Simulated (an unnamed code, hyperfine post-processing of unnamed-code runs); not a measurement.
## Si3N4: muon and muonium states

Aim: the sites at which an implanted muon comes to rest in Si3N4, and what a muon-spin experiment would see there. The muon is a hydrogen atom in the runs.

Method: DFT, PBE, plane-wave PAW, PAW set soft_2, spin-polarised where the cell is neutral, scalar-relativistic, in the unnamed code.

Report form: the programs' logs are mostly left out.

In doubt: warnings of the run leave room for a lower electronic state (step 3), so energies may not be the lowest and differences between runs may mislead.

## (1) Starting point

The cell holds 15 atoms: 6 Si, 8 N and 1 H. Its edges and angles: a = 5.607 Å, b = 5.607 Å, c = 5.607 Å, α = 70.5°, β = 70.5°, γ = 109.5°. It derives from Si3N4. Nearest the centre at fractional (0.407, 0.772, 0.356): H15 at 0.00 Å, N11 at 1.85 Å, Si5 at 1.87 Å, N14 at 1.89 Å, N10 at 1.92 Å, Si1 at 1.95 Å, Si3 at 2.03 Å, N7 at 2.07 Å. The cell carries charge +1.

As a file:

```
Si N H
1.0
    -3.23735   -3.23735   -3.23735
     3.23735    3.23735   -3.23735
     3.23735   -3.23735   -3.23735
Si N H
6 8 1
Direct
  0.37500 0.12500 0.25000
  0.12500 0.37500 0.75000
  0.25000 0.62500 0.12500
  0.62500 0.25000 0.62500
  0.75000 0.87500 0.37500
  0.87500 0.75000 0.87500
  0.00000 0.43720 0.50000
  0.06280 0.56280 0.93720
  0.93720 0.00000 0.00000
  0.50000 0.50000 0.56280
  0.56280 0.06280 0.43720
  0.00000 0.93720 0.50000
  0.50000 0.50000 0.06280
  0.43720 0.00000 0.00000
  0.40713 0.77243 0.35603
```

## (2) Start at (0.407, 0.772, 0.356), cell charge +1

The muon is put into a void, 1.85 Å from the nearest atom. The cell has one electron fewer, as for a bare positive muon.

The input, input.yaml:

```yaml
crystal:
  lattice:
    - [-3.23735, -3.23735, -3.23735]
    - [3.23735, 3.23735, -3.23735]
    - [3.23735, -3.23735, -3.23735]
  atoms:
    - { symbol: Si, position: [0.375, 0.125, 0.25] }
    - { symbol: Si, position: [0.125, 0.375, 0.75] }
    - { symbol: Si, position: [0.25, 0.625, 0.125] }
    - { symbol: Si, position: [0.625, 0.25, 0.625] }
    - { symbol: Si, position: [0.75, 0.875, 0.375] }
    - { symbol: Si, position: [0.875, 0.75, 0.875] }
    - { symbol: "N", position: [0.0, 0.4372, 0.5] }
    - { symbol: "N", position: [0.0628, 0.5628, 0.9372] }
    - { symbol: "N", position: [0.9372, 0.0, 0.0] }
    - { symbol: "N", position: [0.5, 0.5, 0.5628] }
    - { symbol: "N", position: [0.5628, 0.0628, 0.4372] }
    - { symbol: "N", position: [0.0, 0.9372, 0.5] }
    - { symbol: "N", position: [0.5, 0.5, 0.0628] }
    - { symbol: "N", position: [0.4372, 0.0, 0.0] }
    - { symbol: H, position: [0.40713, 0.77243, 0.35603] }
total_charge: 1
kpoints:
  mp_grid: { grid: [2, 2, 2] }
scf:
  lower_state_search: "off"
  occupations: { method: fermi_dirac, width: 0.02 }
hamiltonian:
  xc: pbe
output:
  efg:
    contact_densities: true
    quadrupole_moments_barn: { "N": 0.02044 }
  forces: true
# [... lines on directions and stored grids left out ...]
relax:
  f_tol: 0.03
  max_steps: 35
```

Command:

```
dft run input.yaml --threads 2 --pin off --max-ram 5120MiB --backend cpu --events-out ev --progress --plain --runs-dir out
```

Wall time 40 s (2 threads of Arm Neoverse N1, shared host); peak memory 0.44 GiB.

Relaxation path:

```
step  energy less that of the first step (eV)  largest force component (eV/Å)
   1                                   0.0000                          1.3495
   2                                  -0.1403                          0.7421
   3                                  -0.2199                          0.4102
   4                                  -0.3285                          0.8651
   5                                  -0.7061                          2.2376
   6                                  -1.4542                          3.4564
   7                                  -2.2836                          1.4569
   8                                  -2.7484                          1.4034
   9                                  -3.1604                          1.0842
  10                                  -3.4489                          0.6588
  11                                  -3.5627                          0.0579
  12                                  -3.5627                          0.0579
  13                                  -3.5632                          0.0168
```

The atoms that moved most (Å):

```
atom      dx      dy      dz  length
 H15  -1.099   1.052  -0.323   1.556
 Si3   0.085  -0.108   0.092   0.165
 Si1   0.147  -0.069  -0.010   0.163
 Si5   0.092  -0.096   0.009   0.134
 N14   0.033  -0.120  -0.022   0.127
  N7   0.087  -0.080   0.033   0.123
 N12   0.083  -0.078   0.025   0.117
  N9   0.086  -0.067   0.031   0.114
```

The relaxed structure:

```
Si N H
1.0
    -3.23735   -3.23735   -3.23735
     3.23735    3.23735   -3.23735
     3.23735   -3.23735   -3.23735
Si N H
6 8 1
Direct
  0.35380 0.11586 0.28340
  0.11472 0.36523 0.76947
  0.22280 0.59418 0.15474
  0.61349 0.24453 0.63302
  0.73430 0.85867 0.40417
  0.86048 0.73056 0.89759
  0.98145 0.41979 0.52583
  0.04684 0.54711 0.96021
  0.91909 0.98482 0.02374
  0.48453 0.48606 0.58603
  0.54649 0.04776 0.45869
  0.98330 0.92127 0.52497
  0.48355 0.48695 0.08668
  0.43545 0.98485 0.02374
  0.62685 0.98481 0.02376
```

Nearest to the muon at the end: N 1.07 Å, N 1.64 Å, Si 2.23 Å, Si 2.23 Å, Si 2.23 Å, Si 2.36 Å. The second moment of the nuclear dipoles gives a zero-field width Δ of 0.172 μs⁻¹.

## (3) Start at (0.407, 0.772, 0.356), neutral cell

The muon is put into a void, 1.85 Å from the nearest atom. The cell keeps the electron, as for muonium.

input.yaml, as its differences from that of step 2:

```diff
@@ -20,4 +20,5 @@
     - { symbol: "N", position: [0.4372, 0.0, 0.0] }
-    - { symbol: H, position: [0.40713, 0.77243, 0.35603] }
-total_charge: 1
+    - { symbol: H, position: [0.40713, 0.77243, 0.35603], spin: 0.8 }
+magnetization:
+  spin_polarized: true
 kpoints:
```

Run time: 2 min. Hardware: 2 threads; peak memory 0.59 GiB.

The steps of the relaxation:

```
step  energy less that of the first step (eV)  largest force component (eV/Å)
   1                                   0.0000                          1.2858
   2                                  -0.1182                          0.6141
   3                                  -0.1698                          0.1117
   4                                  -0.1812                          0.1216
   5                                  -0.1902                          0.1877
   6                                  -0.2421                          0.5353
   7                                  -0.2836                          0.1709
   8                                  -0.3009                          0.1425
   9                                  -0.3038                          0.1110
  10                                  -0.3049                          0.0068
  11                                  -0.3049                          0.0069
```

The atoms that moved most (Å):

```
atom      dx      dy      dz  length
 H15  -0.458  -0.028   0.108   0.471
 N14   0.062   0.060   0.004   0.087
 N10   0.062  -0.056  -0.019   0.086
 Si3   0.045  -0.023  -0.043   0.066
 N11   0.032   0.036  -0.034   0.060
 Si5   0.045   0.027   0.027   0.059
 Si1   0.049   0.013  -0.008   0.051
 Si2   0.049  -0.009  -0.008   0.050
```

Final coordinates:

```
Si N H
1.0
    -3.23735   -3.23735   -3.23735
     3.23735    3.23735   -3.23735
     3.23735   -3.23735   -3.23735
Si N H
6 8 1
Direct
  0.36864 0.12827 0.25549
  0.11861 0.37473 0.75901
  0.24972 0.62804 0.13551
  0.62482 0.25149 0.62606
  0.73885 0.87496 0.37770
  0.87510 0.75149 0.87578
  0.99211 0.42922 0.50995
  0.06588 0.56863 0.93991
  0.93547 0.00070 0.00226
  0.49329 0.49423 0.58113
  0.56318 0.07375 0.43651
  0.99384 0.93440 0.50213
  0.49940 0.50230 0.06460
  0.42700 0.00877 0.00031
  0.46123 0.75145 0.28969
```

Nearest to the muon at the end: Si 1.78 Å, Si 1.78 Å, N 1.89 Å, N 1.89 Å, N 2.19 Å, N 2.19 Å. The cell's moment is 0.00 μB: the start moment was lost and the run ended unpolarised, so it gives no muonium coupling; whether a polarised solution lies lower at this site wasn't tested.

## (4) Start at (-0.175, 0.501, 0.532), cell charge +1

The muon is put 1.13 Å from its nearest atom, a rough guess at a bonding site. The cell has one electron fewer, as for a bare positive muon.

input.yaml, as its differences from that of step 3:

```diff
@@ -20,5 +20,4 @@
     - { symbol: "N", position: [0.4372, 0.0, 0.0] }
-    - { symbol: H, position: [0.40713, 0.77243, 0.35603], spin: 0.8 }
-magnetization:
-  spin_polarized: true
+    - { symbol: H, position: [-0.17545, 0.50052, 0.53185] }
+total_charge: 1
 kpoints:
@@ -35,3 +34,2 @@
   forces: true
-# [... lines on directions and stored grids left out ...]
 relax:
```

The job ended after 19 s (2 threads; peak memory 0.43 GiB; 36 s of CPU time).

Relaxation path:

```
step  energy less that of the first step (eV)  largest force component (eV/Å)
   1                                   0.0000                         13.0775
   2                                  -1.7838                          6.7841
   3                                  -3.0586                          3.1593
   4                                  -3.6357                          1.8275
   5                                  -3.9347                          0.8342
   6                                  -4.0469                          0.1070
   7                                  -4.0478                          0.0105
```

The atoms that moved most (Å):

```
atom      dx      dy      dz  length
 H15  -0.199  -0.006  -0.862   0.884
 Si4   0.047  -0.006   0.130   0.139
 Si3  -0.055   0.033   0.068   0.093
 Si5   0.029   0.021   0.075   0.083
  N7   0.059   0.045   0.017   0.076
 N14   0.019  -0.008   0.072   0.075
 Si2   0.008  -0.068   0.029   0.075
  N8   0.004   0.006   0.070   0.070
```

Final coordinates:

```cif
data_structure
_symmetry_space_group_name_H-M 'P 1'
_symmetry_Int_Tables_number 1
_cell_length_a 5.6073
_cell_length_b 5.6073
_cell_length_c 5.6073
_cell_angle_alpha 70.529
_cell_angle_beta 70.529
_cell_angle_gamma 109.471
_cell_volume 135.72
loop_
_atom_site_label
_atom_site_type_symbol
_atom_site_fract_x
_atom_site_fract_y
_atom_site_fract_z
_atom_site_occupancy
Si1 Si 0.36865 0.12100 0.24780 1
Si2 Si 0.11933 0.35999 0.76178 1
Si3 Si 0.24796 0.61962 0.11146 1
Si4 Si 0.59763 0.22898 0.63315 1
Si5 Si 0.73400 0.86670 0.37610 1
Si6 Si 0.86228 0.74067 0.88246 1
N7 N 0.98827 0.44157 0.50215 1
N8 N 0.05138 0.55283 0.93694 1
N9 N 0.92469 0.98952 0.00346 1
N10 N 0.49041 0.48977 0.56518 1
N11 N 0.55057 0.05313 0.43853 1
N12 N 0.98830 0.92562 0.50213 1
N13 N 0.48965 0.49084 0.06436 1
N14 N 0.42311 0.98762 0.00424 1
H15 H 0.98834 0.63266 0.50211 1
```

Nearest to the muon at the end: N 1.07 Å, N 1.64 Å, Si 2.23 Å, Si 2.23 Å, Si 2.23 Å, Si 2.36 Å. The second moment of the nuclear dipoles gives a zero-field width Δ of 0.173 μs⁻¹.

## (5) Start at (-0.012, 0.633, 0.502), neutral cell

The electron is added to the relaxed positive state, to see whether it binds there.

The input, input.yaml:

```yaml
crystal:
  lattice:
    - [-3.23735, -3.23735, -3.23735]
    - [3.23735, 3.23735, -3.23735]
    - [3.23735, -3.23735, -3.23735]
  atoms:
    - { symbol: Si, position: [0.3686503132, 0.1209975559, 0.2478031987] }
    - { symbol: Si, position: [0.1193256574, 0.3599929156, 0.7617762102] }
    - { symbol: Si, position: [0.2479577934, 0.6196186256, 0.1114620705] }
    - { symbol: Si, position: [0.5976260335, 0.2289795967, 0.6331483557] }
    - { symbol: Si, position: [0.7339951226, 0.866703551, 0.3760954201] }
    - { symbol: Si, position: [0.8622797084, 0.7406661946, 0.8824640248] }
    - { symbol: "N", position: [-0.0117316396, 0.4415695051, 0.5021472912] }
    - { symbol: "N", position: [0.051376826, 0.552828241, 0.9369421796] }
    - { symbol: "N", position: [0.9246929461, -0.0104776868, 0.0034615395] }
    - { symbol: "N", position: [0.4904113383, 0.4897692875, 0.565175216] }
    - { symbol: "N", position: [0.5505672128, 0.0531286197, 0.4385264579] }
    - { symbol: "N", position: [-0.0116986737, 0.9256172144, 0.5021300497] }
    - { symbol: "N", position: [0.4896529281, 0.490842582, 0.0643633161] }
    - { symbol: "N", position: [0.4231078997, -0.0123754692, 0.00424085] }
    - { symbol: H, position: [-0.0116634663, 0.6326592671, 0.50211382], spin: 0.8 }
magnetization:
  spin_polarized: true
kpoints:
  mp_grid: { grid: [2, 2, 2] }
scf:
  lower_state_search: "off"
  occupations: { method: fermi_dirac, width: 0.02 }
hamiltonian:
  xc: pbe
output:
  efg:
    contact_densities: true
    quadrupole_moments_barn: { "N": 0.02044 }
  forces: true
# [... lines on directions and stored grids left out ...]
relax:
  f_tol: 0.03
  max_steps: 35
```

Wall time 41 s (2 threads); peak memory 0.48 GiB; 79 s of CPU time.

Relaxation path:

```
step  energy less that of the first step (eV)  largest force component (eV/Å)
   1                                   0.0000                          0.3865
   2                                  -0.0375                          0.2331
   3                                  -0.0650                          0.0595
   4                                  -0.0656                          0.0516
   5                                  -0.0660                          0.0043
```

The atoms that moved most (Å):

```
atom      dx      dy      dz  length
 N12   0.044   0.044  -0.044   0.076
  N9  -0.009  -0.045  -0.028   0.054
 N11   0.028  -0.009   0.045   0.054
 N13  -0.045   0.028   0.009   0.054
  N8   0.019  -0.029   0.022   0.041
 N10  -0.022   0.019   0.029   0.041
 N14  -0.029  -0.022  -0.019   0.041
  N7   0.015   0.015  -0.015   0.026
```

Final coordinates:

```
Si N H
1.0
    -3.23735   -3.23735   -3.23735
     3.23735    3.23735   -3.23735
     3.23735   -3.23735   -3.23735
Si N H
6 8 1
Direct
  0.36586 0.12245 0.24613
  0.11870 0.35686 0.76333
  0.24951 0.61807 0.11053
  0.59670 0.22647 0.63251
  0.73231 0.86646 0.38055
  0.86674 0.74489 0.87969
  0.98830 0.44615 0.50213
  0.04508 0.54494 0.94442
  0.93045 0.98690 0.00909
  0.48923 0.48816 0.55889
  0.53920 0.04477 0.44425
  0.98830 0.93910 0.50213
  0.49527 0.49387 0.05303
  0.43058 0.98723 0.00305
  0.98830 0.63422 0.50213
```

Nearest to the muon at the end: N 1.05 Å, N 1.71 Å, Si 2.25 Å, Si 2.25 Å, Si 2.25 Å, Si 2.35 Å. The cell's moment is 0.00 μB: the start moment was lost and the run ended unpolarised, so it gives no muonium coupling; whether a polarised solution lies lower at this site wasn't tested.

## (6) The sites together

```
start  cell charge  energy above the lowest of this charge (eV)  nearest atoms (Å)  A_iso (MHz)  Δ (μs⁻¹)
    1           +1                                         0.00     N 1.07, N 1.64            -     0.172
    1            0                                         0.00   Si 1.78, Si 1.78            -         -
    2           +1                                         0.00     N 1.07, N 1.64            -     0.173
    2            0                                         0.40     N 1.05, N 1.71            -         -
```

## (7) What came out

```yaml
lowest_site_found_positive_muon: N 1.07, N 1.64 Å; Δ 0.173 μs⁻¹
lowest_site_found_neutral_cell: Si 1.78, Si 1.78 Å; no coupling read
```

**Reading.** The positive muon binds to one N at 1.07 Å. In zero field the polarisation of the positive muon would relax on a scale of 1/Δ = 5.8 μs. Two starts end with the same nearest neighbours, probably on sites alike in the crystal; the cell's shape and the force tolerance can still part their energies a little. Only a few starting points were tried, so a lower site may exist. The muon is held at rest: its zero-point motion, several tenths of an eV, can reorder sites and changes contact couplings. A charged cell sits in a uniform background, and the muon's images lie only 5.6 Å apart, which can shift site energies by tenths of an eV. Semilocal functionals tend to spread the electron of a neutral centre too far.

[Logs are printed without paths, hosts, clocks, repeated set-up lines and the standing remarks that a program may print on its own settings, such as how far it seeks lower states.]

[Hosts, paths, dates, database ids (printed as entryN), source tags and the programs' standing remarks are cut or masked in the printed files.]
